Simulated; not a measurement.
# ZnCo3C: parallel and opposed starts

A self-consistent run ends on one state, which hangs on the start. Several orders of ZnCo3C are therefore started and their energies compared.

Calculated with an electronic-structure code; PBEsol; plane-wave spin-polarised DFT, collinear, PAW, self-consistent single point; PAW set soft_1.

**1. The starting structure**

The structure is cubic, space group Pm-3m (No. 221). The conventional cell has a = 3.727 Å, b = 3.727 Å, c = 3.727 Å, α = 90.00°, β = 90.00°, γ = 90.00°. Nearest to Zn lie 12 Co at 2.64 Å. Nearest to Co lie 2 C at 1.86 Å and 4 Zn at 2.64 Å and 8 Co at 2.64 Å. Nearest to C lie 6 Co at 1.86 Å. Farther neighbours are not listed.

Coordinates:

```cif
data_structure
_symmetry_space_group_name_H-M 'P 1'
_symmetry_Int_Tables_number 1
_cell_length_a 3.7270
_cell_length_b 3.7270
_cell_length_c 3.7270
_cell_angle_alpha 90.000
_cell_angle_beta 90.000
_cell_angle_gamma 90.000
_cell_volume 51.77
loop_
_atom_site_label
_atom_site_type_symbol
_atom_site_fract_x
_atom_site_fract_y
_atom_site_fract_z
_atom_site_occupancy
Zn1 Zn 0.00000 0.00000 0.00000 1
Co2 Co 0.00000 0.50000 0.50000 1
Co3 Co 0.50000 0.50000 0.00000 1
Co4 Co 0.50000 0.00000 0.50000 1
C5 C 0.50000 0.50000 0.50000 1
```

**2. Run 1 (ferro +++)**

The first start has every moment pointing the same way.

input.yaml

```yaml
crystal:
  lattice:
    - [3.72695436, 0.0, 0.0]
    - [0.0, 3.72695436, 0.0]
    - [0.0, 0.0, 3.72695436]
  atoms:
    - { symbol: Zn, position: [0.0, 0.0, 0.0] }
    - { symbol: Co, position: [0.0, 0.5, 0.5], spin: 2.0 }
    - { symbol: Co, position: [0.5, 0.5, 0.0], spin: 2.0 }
    - { symbol: Co, position: [0.5, 0.0, 0.5], spin: 2.0 }
    - { symbol: C, position: [0.5, 0.5, 0.5] }
magnetization:
  spin_polarized: true
kpoints:
  mp_grid: { grid: [10, 10, 10] }
hamiltonian:
  xc: pbesol
  pseudopotentials: { kind: paw, paw: { folder: soft_1 }, xc_functional: pbe }
scf:
  occupations: { method: fermi_dirac, width: 0.1 }
  lower_state_search: "off"
checkpoint:
  write: ground.run
  compress: false
  write_wavefunctions: false
  write_every: 100000
```

Run with:

```
dft run input.yaml --threads 4 --pin off --max-ram 8192MiB --backend cpu --events-out ev --progress --plain --runs-dir out
```

Numbers of over 12 decimals in the logs are rounded to 6 here.

What it wrote:

```text
Engine: dft, aarch64-unknown-linux-gnu
Pseudopotentials: kind: paw
Pseudopotential: Zn, paw, valence charge 12, recommended cutoff 420 eV (normal), soft_1/Zn.paw
Pseudopotential: Co, paw, valence charge 17, recommended cutoff 420 eV (normal), soft_1/Co.paw
Pseudopotential: C, paw, valence charge 4, recommended cutoff 420 eV (normal), soft_1/C.paw
Functional definition: PBEsol
  exchange = pbesol_x
  correlation = pbesol_c
Crystal: 5 atoms, lattice volume = 51.768 Å³
Basis set: ecut = 420 eV, 1021 PW (Γ)
Bands: 44, of which v1, the nominal top of the filled ones, is band 34 counted from 1 (33 counted from 0)
Symmetry: 48 space group operations
Space group: Pm-3m (ITA 221), of the structure as read, at distance tolerance 3.7e-5 Å
Magnetic group: BNS 221.92 (UNI 1594), of the structure as read, at distance tolerance 3.7e-5 Å
k-points: 56 of 1000
Non-local potential: Zn, projectors of the file, l = 0: 2, l = 1: 2, l = 2: 3, l = 3: 1
Non-local potential: Co, projectors of the file, l = 0: 3, l = 1: 2, l = 2: 3, l = 3: 1
Non-local potential: C, projectors of the file, l = 0: 2, l = 1: 2, l = 2: 1
PAW form: soft (Blöchl's): semilocal exchange-correlation on the pseudo side does not see the compensation charge
PAW frozen core: Zn, regenerated for the run's functional, and the local potential with it (the file was generated under x = pbe(κ = 0.804, μ = 0.219515), c = pbe(β = 0.066725))
PAW frozen core: Co, regenerated for the run's functional, and the local potential with it (the file was generated under x = pbe(κ = 0.804, μ = 0.219515), c = pbe(β = 0.066725))
PAW frozen core: C, regenerated for the run's functional, and the local potential with it (the file was generated under x = pbe(κ = 0.804, μ = 0.219515), c = pbe(β = 0.066725))
PAW one-centre angular grid: Zn, 590 points (default); XC on 64 Gauss nodes
PAW one-centre angular grid: Co, 590 points (default); XC on 64 Gauss nodes
PAW one-centre angular grid: C, 110 points (default); XC on 64 Gauss nodes
Initial density: superposition of atomic densities (chi_scale 0.1, normalization cell, long waves kept (reshape's long-wave potential 0.01 eV rms))
Starting moments: Σ|m| = 6 μB on 3 of 5 sites
Initial wavefunctions: pseudopotential atomic-orbital guess
Functional: x = pbesol(κ = 0.804, μ = 0.123457), c = pbesol(β = 0.046)
SCF iter   1: F=—  HF=-18807.907410 eV  |F-HF|=—  |Δ(HF+E_count)|=         —  Δρ=1.01e-1 (↑5.11e-2 ↓1.01e-1)  dr2=8.56e0  dr2_m=1.53e0  M=3.724 μB ∫|m|=3.970 μB  β_m=0.30  ethr=3.10e-3  ⟨swp⟩=6.4  Hψ=19066  notcnv=0
preconditioner: auto → Kerker (q_TF=auto, 2.848 Å⁻¹)  [metal: Δε(μ)=0.003 eV  Ē_g=9.437 eV  σ=0.100 eV  W_gap=0.01  n_scr=18 (ndim 8)  ℏωp=33.8 eV  f_vac=0.000  D(μ)=6.08/eV (n_scr^D=80)]
spin=Collinear: Kerker preconditioning applied to the charge; magnetization (m = ρ↑ − ρ↓) channel mixes plain (no charge-response kernel on spin).
SCF iter   2: F=—  HF=-18807.203177 eV  |F-HF|=—  |Δ(HF+E_count)|=   7.04e-1  Δρ=6.17e-2 (↑4.23e-2 ↓6.17e-2)  dr2=2.75e0  dr2_m=1.03e0  M=3.510 μB ∫|m|=3.834 μB  β_m=0.30  ethr=3.10e-3  ⟨swp⟩=2.4  Hψ=8864  notcnv=0  defer=257
SCF iter   3: F=—  HF=-18806.802059 eV  |F-HF|=—  |Δ(HF+E_count)|=   4.01e-1  Δρ=5.39e-2 (↑3.64e-2 ↓5.39e-2)  dr2=9.14e-1  dr2_m=8.96e-1  M=3.201 μB ∫|m|=3.587 μB  β_m=0.30  ethr=3.10e-3  ⟨swp⟩=2.1  Hψ=6537  notcnv=0  defer=257
SCF iter   4: F=—  HF=-18806.641924 eV  |F-HF|=—  |Δ(HF+E_count)|=   1.60e-1  Δρ=4.06e-2 (↑4.06e-2 ↓4.00e-2)  dr2=1.55e-1  dr2_m=7.34e-1  M=2.954 μB ∫|m|=3.390 μB  β_m=0.30  ethr=1.36e-3  ⟨swp⟩=2.5  Hψ=6746  notcnv=0  defer=259
SCF iter   5: F=—  HF=-18806.674960 eV  |F-HF|=—  |Δ(HF+E_count)|=   3.30e-2  Δρ=3.81e-2 (↑3.81e-2 ↓3.06e-2)  dr2=3.60e-2  dr2_m=5.47e-1  M=2.784 μB ∫|m|=3.241 μB  β_m=0.30  ethr=2.31e-4  ⟨swp⟩=2.1  Hψ=8882  notcnv=0  defer=264
SCF iter   6: F=—  HF=-18806.732023 eV  |F-HF|=—  |Δ(HF+E_count)|=   5.71e-2  Δρ=3.28e-2 (↑3.28e-2 ↓2.74e-2)  dr2=1.75e-2  dr2_m=4.27e-1  M=2.624 μB ∫|m|=3.090 μB  β_m=0.30  ethr=5.37e-5  ⟨swp⟩=2.0  Hψ=8030  notcnv=0  defer=264
SCF iter   7: F=—  HF=-18806.762148 eV  |F-HF|=—  |Δ(HF+E_count)|=   3.01e-2  Δρ=2.96e-2 (↑2.96e-2 ↓2.74e-2)  dr2=5.84e-3  dr2_m=3.84e-1  M=2.436 μB ∫|m|=2.912 μB  β_m=0.30  ethr=2.61e-5  ⟨swp⟩=1.1  Hψ=5822  notcnv=0  defer=260
SCF iter   8: F=—  HF=-18806.786598 eV  |F-HF|=—  |Δ(HF+E_count)|=   2.44e-2  Δρ=2.67e-2 (↑2.60e-2 ↓2.67e-2)  dr2=7.03e-4  dr2_m=3.30e-1  M=2.279 μB ∫|m|=2.753 μB  β_m=0.30  ethr=8.71e-6  ⟨swp⟩=2.2  Hψ=6562  notcnv=0  defer=260
SCF iter   9: F=—  HF=-18806.810656 eV  |F-HF|=—  |Δ(HF+E_count)|=   2.41e-2  Δρ=2.59e-2 (↑2.36e-2 ↓2.59e-2)  dr2=2.69e-3  dr2_m=2.90e-1  M=2.128 μB ∫|m|=2.600 μB  β_m=0.30  ethr=1.05e-6  ⟨swp⟩=2.0  Hψ=8356  notcnv=0  defer=260
SCF iter  10: F=—  HF=-18806.831228 eV  |F-HF|=—  |Δ(HF+E_count)|=   2.06e-2  Δρ=2.41e-2 (↑2.36e-2 ↓2.41e-2)  dr2=1.36e-3  dr2_m=2.70e-1  M=1.968 μB ∫|m|=2.441 μB  β_m=0.30  ethr=1.05e-6  ⟨swp⟩=2.0  Hψ=7818  notcnv=0  defer=260
[...]
spin-set hold released at iteration 14 (site moments contracting): the magnetisation degrees of freedom join the quasi-Newton model from the next iteration; the mixer history was flushed
[...]
SCF iter  16: F=—  HF=-18806.937824 eV  |F-HF|=—  |Δ(HF+E_count)|=   3.37e-2  Δρ=1.51e-2 (↑2.43e-3 ↓1.51e-2)  dr2=6.28e-2  dr2_m=3.26e-2  M=1.198 μB ∫|m|=1.541 μB  β_m=0.54  ethr=1.05e-6  ⟨swp⟩=3.0  Hψ=10537  notcnv=0  defer=251
SCF iter  17: F=—  HF=-18806.936494 eV  |F-HF|=—  |Δ(HF+E_count)|=   1.33e-3  Δρ=4.50e-3 (↑4.50e-3 ↓1.33e-3)  dr2=6.91e-3  dr2_m=2.65e-3  M=1.042 μB ∫|m|=1.310 μB  β_m=0.63  ethr=1.05e-6  ⟨swp⟩=3.0  Hψ=11466  notcnv=0  defer=253
SCF iter  18: F=—  HF=-18806.936909 eV  |F-HF|=—  |Δ(HF+E_count)|=   4.16e-4  Δρ=1.37e-3 (↑1.37e-3 ↓5.91e-4)  dr2=6.97e-4  dr2_m=2.73e-4  M=0.955 μB ∫|m|=1.184 μB  β_m=0.77  ethr=1.05e-6  ⟨swp⟩=2.1  Hψ=8301  notcnv=0  defer=263
SCF iter  19: F=—  HF=-18806.937074 eV  |F-HF|=—  |Δ(HF+E_count)|=   1.65e-4  Δρ=5.40e-4 (↑4.73e-4 ↓5.40e-4)  dr2=1.36e-4  dr2_m=5.35e-5  M=0.925 μB ∫|m|=1.140 μB  β_m=0.71  ethr=1.04e-6  ⟨swp⟩=2.0  Hψ=6355  notcnv=0  defer=263
SCF iter  20: F=—  HF=-18806.937047 eV  |F-HF|=—  |Δ(HF+E_count)|=   2.68e-5  Δρ=3.41e-4 (↑1.78e-4 ↓3.41e-4)  dr2=2.70e-5  dr2_m=2.05e-5  M=0.914 μB ∫|m|=1.125 μB  β_m=0.85  ethr=2.03e-7  ⟨swp⟩=2.0  Hψ=6853  notcnv=0  defer=263
SCF iter  21: F=—  HF=-18806.937083 eV  |F-HF|=—  |Δ(HF+E_count)|=   3.63e-5  Δρ=1.98e-4 (↑6.45e-5 ↓1.98e-4)  dr2=1.61e-5  dr2_m=3.70e-6  M=0.904 μB ∫|m|=1.111 μB  β_m=0.89  ethr=4.03e-8  ⟨swp⟩=2.0  Hψ=7018  notcnv=0  defer=263
SCF iter  22: F=—  HF=-18806.937085 eV  |F-HF|=—  |Δ(HF+E_count)|=   2.18e-6  Δρ=5.62e-5 (↑5.62e-5 ↓4.41e-5)  dr2=2.52e-6  dr2_m=1.78e-7  M=0.900 μB ∫|m|=1.105 μB  β_m=0.94  ethr=2.41e-8  ⟨swp⟩=2.0  Hψ=6693  notcnv=0  defer=263
SCF iter  23: F=—  HF=-18806.937086 eV  |F-HF|=—  |Δ(HF+E_count)|=   4.22e-7  Δρ=3.75e-5 (↑3.11e-5 ↓3.75e-5)  dr2=1.46e-6  dr2_m=3.42e-8  M=0.899 μB ∫|m|=1.104 μB  β_m=0.97  ethr=3.76e-9  ⟨swp⟩=1.2  Hψ=4716  notcnv=0  defer=263
SCF iter  24: F=—  HF=-18806.937086 eV  |F-HF|=—  |Δ(HF+E_count)|=   1.65e-7  Δρ=1.58e-5 (↑1.58e-5 ↓5.23e-6)  dr2=1.32e-7  dr2_m=1.64e-8  M=0.899 μB ∫|m|=1.104 μB  β_m=0.83  ethr=2.18e-9  ⟨swp⟩=2.0  Hψ=5871  notcnv=0  defer=263
SCF iter  25: F=-18806.937086 eV  HF=-18806.937086 eV  |F-HF|=3.68e-9  |Δ(HF+E_count)|=   1.59e-8  Δρ=3.15e-6 (↑3.15e-6 ↓8.75e-7)  dr2=4.61e-9  dr2_m=1.23e-9  M=0.899 μB ∫|m|=1.104 μB  ethr=1.49e-10  ⟨swp⟩=2.8  Hψ=10011  notcnv=0
SCF 1 converged in 25 iterations: F = -18806.937086 eV  dr2 = 4.61e-9
  greatest PAW one-centre occupation: 1.001 electrons in one spin orbital (limit 2), on the Co atom at site 3 (counted from 0), in its partial waves of l = 1
SCF converged after 25 iterations
Magnetization: 0.8988 μB (33.9494 up, 33.0506 down)
Absolute magnetization: 1.1042 μB (∫|ρ↑−ρ↓|, with the PAW one-centre terms)
Spin contamination: 0.0099 ħ² per cell (⟨S²⟩ above its minimum at these occupations)
Per-site moments (μB) at R_I (Å): [(-0.018049, 1.087084), (0.312104, 0.76868433675), (0.312104, 0.76868433675), (0.312104, 0.76868433675), (-0.028554, 0.76868433675)]
Free energy (F): -18806.937086 eV
Harris-Foulkes:  -18806.937086 eV  (|F-HF|=3.68e-9)
Internal energy: -18806.786133 eV  (E = F + TS)
E sigma→0 (E₀):  -18806.861609 eV
Entropy (-TS):   -0.150952 eV (-30.190 meV/atom)
Fermi energy:    16.059249 eV
--- Per-component energies (eV) ---
  E_band       = -709.090246
  E_kinetic    = 1117.991388
  E_local      = -10427.782077  (includes V_loc(G=0)·N_el)
  E_nonlocal   = 2159.370663
  E_hartree    = 4504.949186
  E_xc         = -401.485052
  E_vxc        = -467.089939  (∫ρ·V_xc dr)
  E_paw        = -6579.000331  (= ΣΔE_a)
  E_vpaw       = -2101.472180  (= ΣTr[D̂ρ^β])
  E_aug_tail   = -0.000461  (compensation charges beyond the density's cutoff)
  E_ewald      = -9182.213165
  E_core_change = 1.383715  (= ΣΔE_core)
  E_smearing   = -0.150952  (= −TS)
  E_closure    = 0.000000  (closes the sum)
  Σ components = -18806.937086   (vs F -18806.937086, Δ=0.00e0)
```

Wall time 9.1 s (4 threads of Arm Neoverse V1, shared host); peak memory 0.46 GiB; 35 s of CPU time.

Site moment by atom:

```
atom  site moment (μB)
 Zn1            -0.018
 Co2             0.312
 Co3             0.312
 Co4             0.312
  C5            -0.029
```

The run ends ferromagnetic, with moments up to 0.312 μB.

**3. Order 2, typed as ferri ++−**

Opposed moments come next; the k mesh has the same density, so that energies compare.

input.yaml, as its differences from that of step 2:

```diff
@@ -9,3 +9,3 @@
     - { symbol: Co, position: [0.5, 0.5, 0.0], spin: 2.0 }
-    - { symbol: Co, position: [0.5, 0.0, 0.5], spin: 2.0 }
+    - { symbol: Co, position: [0.5, 0.0, 0.5], spin: -2.0 }
     - { symbol: C, position: [0.5, 0.5, 0.5] }
```

What it wrote:

```text
[...]
Crystal: 5 atoms, lattice volume = 51.768 Å³
Basis set: ecut = 420 eV, 1021 PW (Γ)
Bands: 44, of which v1, the nominal top of the filled ones, is band 34 counted from 1 (33 counted from 0)
Symmetry: 16 space group operations
[...]
k-points: 126 of 1000
[...]
Starting moments: Σ|m| = 6 μB on 3 of 5 sites
[...]
SCF iter   1: F=—  HF=-18807.839561 eV  |F-HF|=—  |Δ(HF+E_count)|=         —  Δρ=9.05e-2 (↑8.40e-2 ↓9.05e-2)  dr2=8.24e0  dr2_m=2.04e0  M=1.350 μB ∫|m|=3.783 μB  β_m=0.30  ethr=3.10e-3  ⟨swp⟩=5.5  Hψ=41908  notcnv=0  defer=55
[...]
SCF iter  32: F=-18806.937086 eV  HF=-18806.937086 eV  |F-HF|=1.55e-9  |Δ(HF+E_count)|=   3.21e-7  Δρ=1.09e-6 (↑1.05e-6 ↓1.09e-6)  dr2=1.63e-9  dr2_m=3.29e-12  M=0.899 μB ∫|m|=1.104 μB  ethr=2.20e-11  ⟨swp⟩=1.3  Hψ=32372  notcnv=0
SCF 1 converged in 32 iterations: F = -18806.937086 eV  dr2 = 1.63e-9
[...]
SCF converged after 32 iterations
an eigenvalue changed by more than its tolerance at an iteration that met the thresholds in force, so the SCF went on 2 times, its first undamped step at iteration 30: the last check found none over its tolerance
Magnetization: 0.8989 μB (33.9495 up, 33.0505 down)
Absolute magnetization: 1.1043 μB (∫|ρ↑−ρ↓|, with the PAW one-centre terms)
[...]
Per-site moments (μB) at R_I (Å): [(-0.018052, 1.087084), (0.312143, 0.76868433675), (0.312143, 0.76868433675), (0.312135, 0.76868433675), (-0.028560, 0.76868433675)]
Free energy (F): -18806.937086 eV
[...]
Internal energy: -18806.786136 eV  (E = F + TS)
E sigma→0 (E₀):  -18806.861611 eV
Entropy (-TS):   -0.150950 eV (-30.190 meV/atom)
Fermi energy:    16.059265 eV
[...]
```

It took 27 s on 4 threads; peak memory 0.65 GiB.

Site moment by atom:

```csv
atom,site moment (μB)
Zn1,-0.018
Co2,0.312
Co3,0.312
Co4,0.312
C5,-0.029
```

The run ends ferromagnetic, with moments up to 0.312 μB; some typed moments turned over.

[end of part 1 of 2]

[Logs and program files are shortened in this print: banners, set-up blocks, solver, clock and traceback lines can be left out without a mark of their own.]

[Logs are printed without paths, hosts, clocks, repeated set-up lines and the standing remarks that a program may print on its own settings, such as how far it seeks lower states.]

[Hosts, paths, dates, database ids (printed as entryN), source tags and the programs' standing remarks are cut or masked in the printed files.]

[Where a cell is said to come from a database of computed structures, the database is the Materials Project.]
